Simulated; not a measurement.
# Slabs cut along (100) from ZnO: ionisation potential against thickness (PBEsol, PAW set soft_1)

How thick must slabs cut along (100) from ZnO be for steady band edges?

All values are computed: unnamed code, PBEsol, plane waves, PAW set soft_1, scalar-relativistic unless marked; slabs or sheets with vacuum, the vacuum level from the planar mean of the electrostatic potential. 1×1 cells on a fixed bulk lattice, relaxed; L is the slab's thickness including one mean plane spacing.

| L (Å) | atoms | ionisation potential (eV) | affinity (eV) | gap (eV) |
| --- | --- | --- | --- | --- |
| 5.6 | 8 | 5.87 | 4.55 | 1.32 |
| 8.3 | 12 | 5.72 | 4.73 | 0.99 |
| 11.1 | 16 | 5.75 | 4.87 | 0.88 |
| 13.9 | ? | ? | ? | ? |
| 16.7 | 24 | 5.85 | 5.10 | 0.75 |
| 19.5 | 28 | 5.82 | 5.10 | 0.72 |
| 22.3 | 32 | 5.83 | 5.18 | 0.65 |

**Fit.** The shown values lie within 0.09 eV of their mean, 5.81 eV, with no steady drift. The mean serves as the estimate. The gap goes from 1.32 to 0.65 eV, closing as confinement weakens. In the thickest slab the valence top (43 % in the top region, 0 % in the middle) keeps to the faces, so a surface state forms that edge.

**The withheld row.** The prediction is the mean = 5.81 eV. The run gave atoms 20, ionisation potential 5.81 eV, affinity 5.01 eV, gap 0.80 eV. The miss in ionisation potential is +0.00 eV, within the scatter of the fitted rows.

Kohn–Sham gaps are too small, so the affinities are too large and the ionisation potentials usually too small; differences between like compounds are more trustworthy than the values.

Measured cost of this study's runs, whether or not they are used above (PBEsol, ZnO, cutoff 420 eV), on shared hosts:

| run | atoms | k-mesh | hardware | wall time |
| --- | --- | --- | --- | --- |
| relaxation of atoms | 8 | 6×4×1 | 4 threads of Arm Neoverse N1 | 41 s |
| SCF, states at listed k-points and DOS | 8 | 8×6×1 | 4 threads of Arm Neoverse N1 | 47 s |
| relaxation of atoms | 12 | 6×4×1 | 4 threads of Intel Xeon at 2.50GHz (Skylake/Cascade Lake) | 75 s |
| SCF, states at listed k-points and DOS | 12 | 8×6×1 | 4 threads of Intel Xeon at 2.50GHz (Skylake/Cascade Lake) | 77 s |
| relaxation of atoms | 16 | 6×4×1 | 4 threads of Intel Xeon at 2.50GHz (Skylake/Cascade Lake) | 1.8 min |
| SCF, states at listed k-points and DOS | 16 | 8×6×1 | 4 threads of Intel Xeon at 2.50GHz (Skylake/Cascade Lake) | 1.8 min |
| relaxation of atoms | 20 | 6×4×1 | 4 threads of Intel Xeon 6975P-C (Granite Rapids) | 49 s |
| SCF, states at listed k-points and DOS | 20 | 8×6×1 | 4 threads of Intel Xeon 6975P-C (Granite Rapids) | 57 s |
| relaxation of atoms | 24 | 6×4×1 | 4 threads of Intel Xeon at 2.60GHz (Ice Lake) | 83 s |
| SCF, states at listed k-points and DOS | 24 | 8×6×1 | 4 threads of Intel Xeon at 2.60GHz (Ice Lake) | 1.7 min |
| relaxation of atoms | 28 | 6×4×1 | 4 threads of Arm Neoverse V2 | 3 min |
| SCF, states at listed k-points and DOS | 28 | 8×6×1 | 4 threads of Arm Neoverse V2 | 4.2 min |
| relaxation of atoms | 32 | 6×4×1 | 4 threads of Arm Neoverse V2 | 4.1 min |
| SCF, states at listed k-points and DOS | 32 | 8×6×1 | 4 threads of Arm Neoverse V2 | 5.2 min |
